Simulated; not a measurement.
**Fe_Si (+1) in a 108-atom cell of SiC (P6_3mc)**

One charge state (+1) of a substitutional impurity in SiC (P6_3mc), run in a cell of 108 host atoms with 1 Si taken out and 1 Fe put in.

Calculated with an electronic-structure code; plane-wave PAW DFT, r2SCAN; relaxation and single points of a defect supercell at fixed charge in a uniform background.

### 1. The structure

The cell holds 108 atoms: 53 Si, 54 C and 1 Fe. Cell: a = 9.236 Å, b = 9.236 Å, c = 15.108 Å, α = 90.0°, β = 90.0°, γ = 120.0°. It derives from SiC (space group P6_3mc). Nearest the centre at fractional (0.667, 0.667, 0.500): Fe101 at 0.00 Å, C71 at 1.89 Å, C107 at 1.89 Å, C59 at 1.89 Å, C104 at 1.89 Å, Si77 at 3.08 Å, Si53 at 3.08 Å, Si5 at 3.08 Å. The cell carries charge +1.

The host's dielectric constants go in as inputs: (7.09, 7.09, 7.35) for the electrons alone, (10.43, 10.43, 10.95) with the ions, computed on the host (DFPT, PBEsol, on the r2SCAN cell), and a cell off the functional's own equilibrium shifts the ionic part.

The cell's shortest repeat is 9.2 Å.

The total moment is held at 1 μB.

### 2. Relaxation, r2SCAN

Random displacements of about 0.05 Å break the site symmetry at the start, so that the relaxation can reach a distorted minimum if there is one. Forces are taken at one point at (¼, ¼, ¼). The cell holds 1 electron fewer than the neutral one, with a uniform background that keeps it neutral on the whole. The electron count is odd, so at least one spin is unpaired; this run locks the moment at 1 μB.

qp1_M1.relax/input.yaml

```yaml
crystal:
  lattice:
    - [3.07866498, 0.0, 0.0]
    - [-1.53933249, 2.66620208, 0.0]
    - [0.0, 0.0, 15.1078644]
  atoms:
    - { symbol: Si, position: [0.33333333, 0.66666667, 0.8329854] }
    - { symbol: Si, position: [0.66666667, 0.33333333, 0.3329854] }
    - { symbol: Si, position: [0.66666667, 0.33333333, 0.66650102] }
    - { symbol: Si, position: [0.33333333, 0.66666667, 0.16650102] }
    - { symbol: Si, position: [0.0, 0.0, 0.49972248] }
    - { symbol: Si, position: [0.0, 0.0, 0.99972248] }
    - { symbol: C, position: [0.0, 0.0, 0.87436694] }
    - { symbol: C, position: [0.0, 0.0, 0.37436694] }
    - { symbol: C, position: [0.33333333, 0.66666667, 0.70799668] }
    - { symbol: C, position: [0.66666667, 0.33333333, 0.20799668] }
    - { symbol: C, position: [0.66666667, 0.33333333, 0.54152848] }
    - { symbol: C, position: [0.33333333, 0.66666667, 0.04152848] }
  supercell: [3, 3, 1]
  defects: [{ substitution: { at: 100, symbol: Fe } }]
total_charge: 1
basis:
  ecutwfc: 500
  xc_grid: 2
hamiltonian:
  xc: r2scan
  pseudopotentials: { kind: paw, paw: { folder: soft_1 } }
kpoints:
  mp_grid: { grid: [1, 1, 1], shift: [0.25, 0.25, 0.25] }
magnetization:
  spin_polarized: true
  initial_magnetization: 1
  spin_locking: { lock_magnetization: hard }
scf:
  occupations: { method: fixed }
  max_iter: 80
output:
  forces: true
  charged_corrections:
    epsilon: [7.09, 7.09, 7.35]
    static_epsilon: [10.43, 10.43, 10.95]
relax:
  f_tol: 0.02
  max_steps: 80
  random_displacement: { amplitude: 0.05, seed: 9435 }
checkpoint:
  write: "../qp1_M1.relax.run"
  compress: false
  write_wavefunctions: true
  write_every: 100000
```

Command:

```bash
$ dft run input.yaml --threads 4 --pin off --max-ram 15073MiB --backend cpu --events-out ev --progress --plain --runs-dir out
```

Numbers of over 12 decimals in the logs are rounded to 6 here.

Output:

```text
[... repeated set-up lines and file paths are left out, and long positions are rounded to six places ...]
Warning: This run holds its total moment fixed (magnetization.spin_locking.lock_magnetization: hard) and mixes its density by anderson or broyden (scf.mixing.algorithm, typed or taken by auto). [...]
Engine: dft, aarch64-unknown-linux-gnu
Pseudopotentials: kind: paw
Pseudopotential: Si, paw, valence charge 4, recommended cutoff 500 eV (meta_gga), soft_1/Si.paw
Pseudopotential: C, paw, valence charge 4, recommended cutoff 500 eV (meta_gga), soft_1/C.paw
Pseudopotential: Fe, paw, valence charge 16, recommended cutoff 500 eV (meta_gga), soft_1/Fe.paw
Functional definition: r2SCAN
  parameter k0 = 0.174
  parameter k1 = 0.065
  parameter a1 = 4.9479
  exchange = r2scan_x(k0 = k0, k1 = k1, a1 = a1)
  correlation = r2scan_c
Crystal: 108 atoms, lattice volume = 1116.095 Å³
Basis set: ecut = 500 eV, 28399 PW (Γ), exchange–correlation on 144×144×240 points (8 copies of the dense FFT grid, shifted against one another)
Bands: 330, of which v1, the nominal top of the filled ones, is band 222 counted from 1 (221 counted from 0)
Symmetry: 1 space group operations
k-points: 1
Non-local potential: Si, projectors of the file, l = 0: 2, l = 1: 2, l = 2: 1
Non-local potential: C, projectors of the file, l = 0: 2, l = 1: 2, l = 2: 1
Non-local potential: Fe, projectors of the file, l = 0: 3, l = 1: 2, l = 2: 3, l = 3: 1
PAW form: soft (Blöchl's): semilocal exchange-correlation on the pseudo side does not see the compensation charge
PAW frozen core: Si, regenerated for the run's functional (the file was generated under x = pbe(κ = 0.804, μ = 0.219515), c = pbe(β = 0.066725))
PAW frozen core: C, regenerated for the run's functional (the file was generated under x = pbe(κ = 0.804, μ = 0.219515), c = pbe(β = 0.066725))
PAW frozen core: Fe, regenerated for the run's functional (the file was generated under x = pbe(κ = 0.804, μ = 0.219515), c = pbe(β = 0.066725))
PAW one-centre angular grid: Si, 302 points (default); XC on 160 Gauss nodes
PAW one-centre angular grid: C, 302 points (default); XC on 219 of its mesh's 2255 points in the sphere
PAW one-centre angular grid: Fe, 590 points (default); XC on 160 Gauss nodes
Initial density: superposition of atomic densities (chi_scale 0.1, normalization cell, long waves kept (reshape's long-wave potential 0.33 eV rms))
Starting moments: Σ|m| = 1 μB on 108 of 108 sites
Initial wavefunctions: pseudopotential atomic-orbital guess
Functional: x = r2scan, c = r2scan; τ floored in thin density (d = 2e-4 eV/Å³)
SCF iter   1: F=—  HF=-52060.651560 eV  |F-HF|=—  |Δ(HF+E_count)|=         —  Δρ=7.57e-2 (↑7.57e-2 ↓7.50e-2)  dr2=3.30e2  dr2_τ=7.19e0  dr2_m=1.94e-2  M=1.000 μB ∫|m|=1.006 μB  β_m=1.20  ethr=3.10e-3  ⟨swp⟩=4.0  Hψ=2230  notcnv=0  defer=210
preconditioner: auto → Resta (q_TF=auto, 2.339 Å⁻¹)  ε∞=3.9  [insulator: Δε(μ)=0.114 eV  Ē_g=13.502 eV  n_scr=244 (ndim 8)  ℏωp=23.2 eV  f_vac=0.000  ε∞_Penn≈3.9]
spin=Collinear: Resta preconditioning applied to the charge; magnetization (m = ρ↑ − ρ↓) channel mixes plain (no charge-response kernel on spin).
SCF iter   2: F=—  HF=-52008.087027 eV  |F-HF|=—  |Δ(HF+E_count)|=    5.26e1  Δρ=6.28e-2 (↑5.19e-2 ↓6.28e-2)  dr2=1.63e2  dr2_τ=6.20e-1  dr2_m=9.57e-1  M=1.000 μB ∫|m|=1.320 μB  β_m=1.20  ethr=3.10e-3  ⟨swp⟩=4.0  Hψ=1160  notcnv=0  defer=210  κ⁻¹=1.0e0(r=1)
SCF iter   3: F=—  HF=-51993.592703 eV  |F-HF|=—  |Δ(HF+E_count)|=    1.45e1  Δρ=4.94e-2 (↑3.86e-2 ↓4.94e-2)  dr2=1.05e2  dr2_τ=3.37e-1  dr2_m=7.94e-1  M=1.000 μB ∫|m|=1.071 μB  β_m=1.20  ethr=3.10e-3  ⟨swp⟩=5.0  Hψ=1481  notcnv=0  defer=210  κ⁻¹=1.3e-1(r=2)
SCF iter   4: F=—  HF=-51984.502795 eV  |F-HF|=—  |Δ(HF+E_count)|=    9.09e0  Δρ=2.00e-2 (↑1.42e-2 ↓2.00e-2)  dr2=9.56e0  dr2_τ=4.12e-2  dr2_m=3.51e-1  M=1.000 μB ∫|m|=1.254 μB  β_m=1.20  ethr=3.10e-3  ⟨swp⟩=4.0  Hψ=1144  notcnv=0  defer=212  κ⁻¹=9.2e-3(r=3)
SCF iter   5: F=—  HF=-51984.759084 eV  |F-HF|=—  |Δ(HF+E_count)|=   2.56e-1  Δρ=9.56e-3 (↑9.56e-3 ↓9.49e-3)  dr2=2.44e0  dr2_τ=1.37e-2  dr2_m=1.48e-3  M=1.000 μB ∫|m|=1.207 μB  β_m=1.20  ethr=2.16e-3  ⟨swp⟩=2.0  Hψ=903  notcnv=0  defer=210  κ⁻¹=8.8e-4(r=4)
SCF iter   6: F=—  HF=-51985.374635 eV  |F-HF|=—  |Δ(HF+E_count)|=   6.16e-1  Δρ=2.22e-3 (↑2.18e-3 ↓2.22e-3)  dr2=1.74e-1  dr2_τ=1.91e-3  dr2_m=6.70e-3  M=1.000 μB ∫|m|=1.467 μB  β_m=1.20  ethr=5.51e-4  ⟨swp⟩=3.0  Hψ=1019  notcnv=0  defer=212  κ⁻¹=2.7e-4(r=5)
SCF iter   7: F=—  HF=-51985.415408 eV  |F-HF|=—  |Δ(HF+E_count)|=   4.08e-2  Δρ=1.22e-3 (↑1.15e-3 ↓1.22e-3)  dr2=6.40e-2  dr2_τ=3.64e-4  dr2_m=1.26e-3  M=1.000 μB ∫|m|=1.453 μB  β_m=1.20  ethr=3.93e-5  ⟨swp⟩=2.5  Hψ=681  notcnv=0  defer=213  κ⁻¹=2.9e-5(r=6)
SCF iter   8: F=—  HF=-51985.440244 eV  |F-HF|=—  |Δ(HF+E_count)|=   2.48e-2  Δρ=6.11e-4 (↑5.65e-4 ↓6.11e-4)  dr2=5.90e-3  dr2_τ=6.58e-5  dr2_m=1.30e-3  M=1.000 μB ∫|m|=1.524 μB  β_m=1.20  ethr=1.44e-5  ⟨swp⟩=3.0  Hψ=906  notcnv=0  defer=213  κ⁻¹=3.7e-6(r=7)
SCF iter   9: F=—  HF=-51985.445919 eV  |F-HF|=—  |Δ(HF+E_count)|=   5.67e-3  Δρ=5.08e-4 (↑3.86e-4 ↓5.08e-4)  dr2=3.83e-3  dr2_τ=3.36e-5  dr2_m=7.03e-4  M=1.000 μB ∫|m|=1.560 μB  β_m=1.20  ethr=1.33e-6  ⟨swp⟩=2.0  Hψ=1107  notcnv=0  defer=213  κ⁻¹=8.0e-7(r=8)
SCF iter  10: F=—  HF=-51985.457840 eV  |F-HF|=—  |Δ(HF+E_count)|=   1.19e-2  Δρ=2.42e-4 (↑2.42e-4 ↓1.57e-4)  dr2=2.89e-4  dr2_τ=7.78e-6  dr2_m=3.12e-4  M=1.000 μB ∫|m|=1.679 μB  β_m=1.20  ethr=8.66e-7  ⟨swp⟩=3.0  Hψ=906  notcnv=0  defer=213  κ⁻¹=1.7e-7(r=8)
SCF iter  11: F=—  HF=-51985.460485 eV  |F-HF|=—  |Δ(HF+E_count)|=   2.65e-3  Δρ=1.51e-4 (↑1.51e-4 ↓1.32e-4)  dr2=1.03e-4  dr2_τ=3.92e-6  dr2_m=1.56e-4  M=1.000 μB ∫|m|=1.720 μB  β_m=1.20  ethr=6.52e-8  ⟨swp⟩=2.5  Hψ=903  notcnv=0  defer=213  κ⁻¹=2.9e-7(r=8)
SCF iter  12: F=—  HF=-51985.462448 eV  |F-HF|=—  |Δ(HF+E_count)|=   1.96e-3  Δρ=1.19e-4 (↑1.19e-4 ↓1.17e-4)  dr2=4.67e-5  dr2_τ=2.19e-6  dr2_m=1.04e-4  M=1.000 μB ∫|m|=1.757 μB  β_m=1.20  ethr=2.33e-8  ⟨swp⟩=3.0  Hψ=966  notcnv=0  defer=213  κ⁻¹=1.3e-6(r=8)
SCF iter  13: F=—  HF=-51985.464112 eV  |F-HF|=—  |Δ(HF+E_count)|=   1.66e-3  Δρ=9.00e-5 (↑6.61e-5 ↓9.00e-5)  dr2=4.13e-5  dr2_τ=1.16e-6  dr2_m=3.97e-5  M=1.000 μB ∫|m|=1.804 μB  β_m=1.20  ethr=1.05e-8  ⟨swp⟩=3.0  Hψ=1246  notcnv=0  defer=213  κ⁻¹=2.3e-6(r=8)
SCF iter  14: F=—  HF=-51985.465105 eV  |F-HF|=—  |Δ(HF+E_count)|=   9.93e-4  Δρ=4.55e-5 (↑3.10e-5 ↓4.55e-5)  dr2=1.40e-5  dr2_τ=3.18e-7  dr2_m=8.85e-6  M=1.000 μB ∫|m|=1.853 μB  β_m=1.20  ethr=9.33e-9  ⟨swp⟩=3.0  Hψ=1246  notcnv=0  defer=213  κ⁻¹=2.4e-5(r=8)
[...]
SCF iter   6: F=—  HF=-51988.990982 eV  |F-HF|=—  |Δ(HF+E_count)|=   1.18e-6  Δρ=5.02e-6 (↑4.60e-6 ↓5.02e-6)  dr2=6.77e-7  dr2_τ=5.97e-9  dr2_m=2.44e-8  M=1.000 μB ∫|m|=1.691 μB  β_m=1.20  ethr=8.64e-10  ⟨swp⟩=2.0  Hψ=898  notcnv=0  defer=209  κ⁻¹=1.5e-3(r=5)
SCF iter   7: F=—  HF=-51988.990983 eV  |F-HF|=—  |Δ(HF+E_count)|=   1.13e-6  Δρ=3.01e-6 (↑2.13e-6 ↓3.01e-6)  dr2=1.04e-7  dr2_τ=1.95e-9  dr2_m=2.01e-8  M=1.000 μB ∫|m|=1.691 μB  β_m=1.20  ethr=1.53e-10  ⟨swp⟩=2.5  Hψ=899  notcnv=0  defer=209  κ⁻¹=8.3e-5(r=6)
SCF iter   8: F=—  HF=-51988.990984 eV  |F-HF|=—  |Δ(HF+E_count)|=   6.47e-7  Δρ=2.23e-6 (↑9.98e-7 ↓2.23e-6)  dr2=2.86e-8  dr2_τ=9.29e-10  dr2_m=1.08e-8  M=1.000 μB ∫|m|=1.691 μB  β_m=1.20  ethr=2.26e-11  ⟨swp⟩=4.5  Hψ=1804  notcnv=0  κ⁻¹=1.8e-5(r=7)
SCF iter   9: F=—  HF=-51988.990984 eV  |F-HF|=—  |Δ(HF+E_count)|=   4.80e-7  Δρ=1.60e-6 (↑4.59e-7 ↓1.60e-6)  dr2=9.76e-9  dr2_τ=3.49e-10  dr2_m=6.66e-9  M=1.000 μB ∫|m|=1.691 μB  β_m=1.20  ethr=6.45e-12  ⟨swp⟩=4.5  Hψ=1748  notcnv=0  κ⁻¹=6.6e-6(r=8)
SCF iter  10: F=—  HF=-51988.990985 eV  |F-HF|=—  |Δ(HF+E_count)|=   3.86e-7  Δρ=1.06e-6 (↑3.29e-7 ↓1.06e-6)  dr2=2.84e-9  dr2_τ=1.34e-10  dr2_m=4.03e-9  M=1.000 μB ∫|m|=1.691 μB  β_m=1.20  ethr=2.20e-12  ⟨swp⟩=4.5  Hψ=1762  notcnv=0  κ⁻¹=1.7e-5(r=8)
SCF iter  11: F=-51988.990985 eV  HF=-51988.990985 eV  |F-HF|=8.21e-8  |Δ(HF+E_count)|=   2.16e-7  Δρ=7.31e-7 (↑2.82e-7 ↓7.31e-7)  dr2=1.59e-9  dr2_τ=7.19e-11  dr2_m=2.08e-9  M=1.000 μB ∫|m|=1.691 μB  ethr=1.00e-12  ⟨swp⟩=4.5  Hψ=1563  notcnv=0
SCF 7 converged in 11 iterations: F = -51988.990985 eV  dr2 = 1.59e-9
relax step   7: F+E_penalty+E_count = -51988.99098496 eV  Δ(F+E_penalty+E_count) = -1.248e-4 eV  max|allowed force component| = 9.212e-3 eV/Å  Δτ_max = 0.0026 Å  (11 SCF iters, accepted)
NSCF: frozen V_eff on 1 k-points
the band table was solved once a step of the walk had ended and its energy, with any forces and stress, was formed, with the checks that follow a solve (3362 applications of the Hamiltonian). They found nothing against the state; [...]
iter 1 solved again at ethr=1.00e-12 eV; its pass at ethr=3.10e-3 eV (dr2=1.61e-9 eV) is discarded
SCF iter   1: F=—  HF=-51988.990985 eV  |F-HF|=—  |Δ(HF+E_count)|=         —  Δρ=7.32e-7 (↑2.82e-7 ↓7.32e-7)  dr2=1.59e-9  dr2_τ=7.20e-11  dr2_m=2.08e-9  M=1.000 μB ∫|m|=1.691 μB  β_m=1.20  ethr=1.00e-12  ⟨swp⟩=2.0  Hψ=2271  notcnv=0
SCF iter   2: F=-51988.990985 eV  HF=-51988.990985 eV  |F-HF|=7.07e-8  |Δ(HF+E_count)|=   3.41e-8  Δρ=6.90e-7 (↑2.13e-7 ↓6.90e-7)  dr2=1.31e-9  dr2_τ=5.89e-11  dr2_m=1.67e-9  M=1.000 μB ∫|m|=1.691 μB  ethr=1.00e-12  ⟨swp⟩=3.0  Hψ=1553  notcnv=0
SCF 8 converged in 2 iterations: F = -51988.990985 eV  dr2 = 1.31e-9
NSCF: frozen V_eff on 1 k-points
the band table was solved once a step of the walk had ended and its energy, with any forces and stress, was formed, with the checks that follow a solve (2109 applications of the Hamiltonian). They found nothing against the state; [...]
SCF converged after 2 iterations
Stability not checked: this state was not tested for a lower state beside it, because the mixer in use, unlike msr1, does not test its closes by its own steps (another_mixer; see scf.mixing.algorithm and scf.lower_state_search)
Magnetization: 1.0000 μB (222.0000 up, 221.0000 down)
Absolute magnetization: 1.6973 μB (∫|ρ↑−ρ↓|, with the PAW one-centre terms)
Spin contamination: 0.0697 ħ² per cell (⟨S²⟩ above its minimum at these occupations)
Per-site moments (μB) at R_I (Å): [(-1.4940767321669428e-5, 0.775331), (0.00014386, 0.775414), (-3.541082704362864e-5, 0.775098), [... 105 left out ...]
Free energy (F): -51988.990985 eV
Harris-Foulkes:  -51988.990985 eV  (|F-HF|=7.07e-8)
Internal energy: -51988.990985 eV  (E = F + TS)
E sigma→0 (E₀):  -51988.990985 eV
Fermi energy:    9.565504 (↑ 9.148511, ↓ 9.565504) eV
--- Per-component energies (eV) ---
  E_band       = 983.564111
  E_kinetic    = 7473.443597
  E_local      = -9346.422545  (includes V_loc(G=0)·N_el)
  E_nonlocal   = 2645.678901
  E_hartree    = 3600.723905
  E_xc         = -5516.744280
  E_vxc        = -6447.963088  (∫ρ·V_xc dr)
  E_paw        = -34347.074494  (= ΣΔE_a)
  E_vpaw       = -846.761920  (= ΣTr[D̂ρ^β])
  E_aug_tail   = -0.000366  (compensation charges beyond the density's cutoff)
  E_vtau       = 304.141647  (kinetic-family band-sum trace: ∫τ·v_τ [+ j·A + Jᵃ·Aᵃ] dr)
  E_ewald      = -16492.917484
  E_core_change = -5.678218  (= ΣΔE_core)
  E_smearing   = -0.000000  (= −TS)
  E_closure    = 0.000000  (closes the sum)
  E_deformation_potential = 18.146431  (in the stress; not in F)
  Σ components = -51988.990985   (vs F -51988.990985, Δ=0.00e0)
--- Forces (eV/Å), atoms counted from 1 ---
  atom   1  Si    -0.00043922     0.00056631    -0.00210748
  atom   2  Si     0.00049039    -0.00028373    -0.00116755
  [... 2 atoms left out ...]
  atom   5  Si     0.00034785    -0.00107159    -0.00225794
  [... 47 atoms left out ...]
  atom  53  Si     0.00135960     0.00139056    -0.00137645
  [... 5 atoms left out ...]
  atom  59  C      0.00423357    -0.00247595    -0.00211809
  [... 5 atoms left out ...]
  atom  65  Si    -0.00287740    -0.00238823    -0.00289446
  [... 5 atoms left out ...]
  atom  71  C     -0.00014323    -0.00064885    -0.00074727
  [... 5 atoms left out ...]
  atom  77  Si    -0.00041918     0.00325613    -0.00465009
  [... 11 atoms left out ...]
  atom  89  Si    -0.00208500     0.00208767    -0.00252226
  [... 11 atoms left out ...]
  atom 101  Fe    -0.00449362     0.00337686     0.00861306
  [... 2 atoms left out ...]
  atom 104  C      0.00486933    -0.00384276    -0.00788154
  [... 2 atoms left out ...]
  atom 107  C      0.00359368    -0.00310814    -0.00301377
  [... 1 atom left out ...]
  max |Σ_I F_I| component: 6.84e-2 eV/Å
--- Charged-cell corrections in eV (Makov–Payne, q = +1.000 e, ε = [10.430, 10.430, 10.950]) ---
  F (periodic)     = -51988.990985  (uncorrected; the corrections below are reported, never added to it)
  E_corr1          = +0.166523  (monopole, q²α_M/2ε̄L, of the cell on which ε is isotropic)
  F Makov-Payne    = -51988.824462  (F + E_corr1; no measured alignment; for a localised charge, not one spread in a band: unchecked)
  no potential alignment in this run, which stands beside a crystal: run the host's input off dft write-host-input, and read the two finished runs by dft place-levels (neither reads a slab, a wire or a sheet, whose cell leaves a vacuum)
--- Band table (eV) ---
  k-point 0 ↑: bands = ["-81.9513", "-47.4769", "-46.3224", "-46.2182", [... 322 left out ...] "18.1214", "18.1463", "18.2067", "18.2173"]
  k-point 0 ↓: bands = ["-80.2259", "-45.1184", "-44.9127", "-44.9087", [... 322 left out ...] "18.1240", "18.1478", "18.2088", "18.2235"]
--- Relaxed structure (7 steps of the walk, 7 accepted, 0 SCFs on fresh bases) ---
  F+E_penalty+E_count = -51988.99098496 eV   max|allowed force component| = 9.212e-3 eV/Å
  atoms:
    - { symbol: Si, position: [0.111522, 0.221673, 0.833129] }
    - { symbol: Si, position: [0.221927, 0.111337, 0.332399] }
    [... 2 atoms left out ...]
    - { symbol: Si, position: [-0.000479, 0.001317, 0.498963] }
    [... 47 atoms left out ...]
    - { symbol: Si, position: [0.331902, 0.333698, 0.498991] }
    [... 5 atoms left out ...]
    - { symbol: C, position: [0.558727, 0.446505, 0.542085] }
    [... 5 atoms left out ...]
    - { symbol: Si, position: [0.329705, 0.664032, 0.498243] }
    [... 5 atoms left out ...]
    - { symbol: C, position: [0.554808, 0.778495, 0.540655] }
    [... 5 atoms left out ...]
    - { symbol: Si, position: [0.669227, 0.003519, 0.498254] }
    [... 11 atoms left out ...]
    - { symbol: Si, position: [0.669644, 0.334520, 0.498363] }
    [... 11 atoms left out ...]
    - { symbol: Fe, position: [0.665004, 0.667995, 0.499757] }
    [... 2 atoms left out ...]
    - { symbol: C, position: [0.665629, 0.667809, 0.375137] }
    [... 2 atoms left out ...]
    - { symbol: C, position: [0.886597, 0.774487, 0.542009] }
    [... 1 atom left out ...]
```

The job ended after 9.9 min (4 threads of Arm Neoverse V2, shared host; peak memory 5.4 GiB; 39 min of CPU time).

The steps of the relaxation:

| step | energy less that of the first step (eV) | largest force component (eV/Å) |
| --- | --- | --- |
| 1 | 0.0000 | 2.3076 |
| 2 | -2.6707 | 1.1055 |
| 3 | -3.4771 | 0.6141 |
| 4 | -3.4957 | 0.6431 |
| 5 | -3.5180 | 0.2871 |
| 6 | -3.5255 | 0.0279 |
| 7 | -3.5256 | 0.0092 |

The atoms that moved most (Å, from the sites as typed, ahead of the random displacement):

| atom | dx | dy | dz | length |
| --- | --- | --- | --- | --- |
| Si65 | -0.022 | -0.020 | -0.021 | 0.036 |
| Si77 | 0.007 | 0.029 | -0.021 | 0.036 |
| Si62 | -0.031 | 0.018 | 0.000 | 0.036 |
| Si29 | 0.001 | -0.023 | -0.020 | 0.031 |
| Si89 | 0.022 | 0.010 | -0.019 | 0.031 |
| Si51 | 0.005 | 0.015 | 0.026 | 0.031 |
| Si99 | -0.010 | -0.012 | 0.025 | 0.030 |
| C59 | 0.019 | 0.017 | 0.010 | 0.028 |

The largest force component ends at 0.0092 eV/Å, within the tolerance of 0.02 eV/Å. The energy fell by 3.53 eV, counted from the randomly displaced start.

Neighbours of Fe101 at the end:

| atom | distance (Å) |
| --- | --- |
| C71 | 1.870 |
| C104 | 1.883 |
| C59 | 1.884 |
| C107 | 1.884 |
| Si63 | 3.077 |
| Si65 | 3.079 |
| Si77 | 3.080 |
| Si53 | 3.082 |
| Si5 | 3.084 |
| Si62 | 3.091 |
| Si50 | 3.097 |
| Si98 | 3.098 |
| Si89 | 3.102 |
| Si29 | 3.102 |
| Si51 | 3.102 |
| Si99 | 3.102 |

(Part 1 of 2 ends here.)

[Logs are printed without paths, hosts, clocks, repeated set-up lines and the standing remarks that a program may print on its own settings, such as how far it seeks lower states.]

[Hosts, paths, dates, database ids (printed as entryN), source tags and the programs' standing remarks are cut or masked in the printed files.]

[A defect's name tells the site on which it was built; relaxed atoms can leave that site.]

[For some hosts the program warned that the k-mesh of the response run may be too coarse for force constants and the static dielectric constant; such warnings are not shown here.]
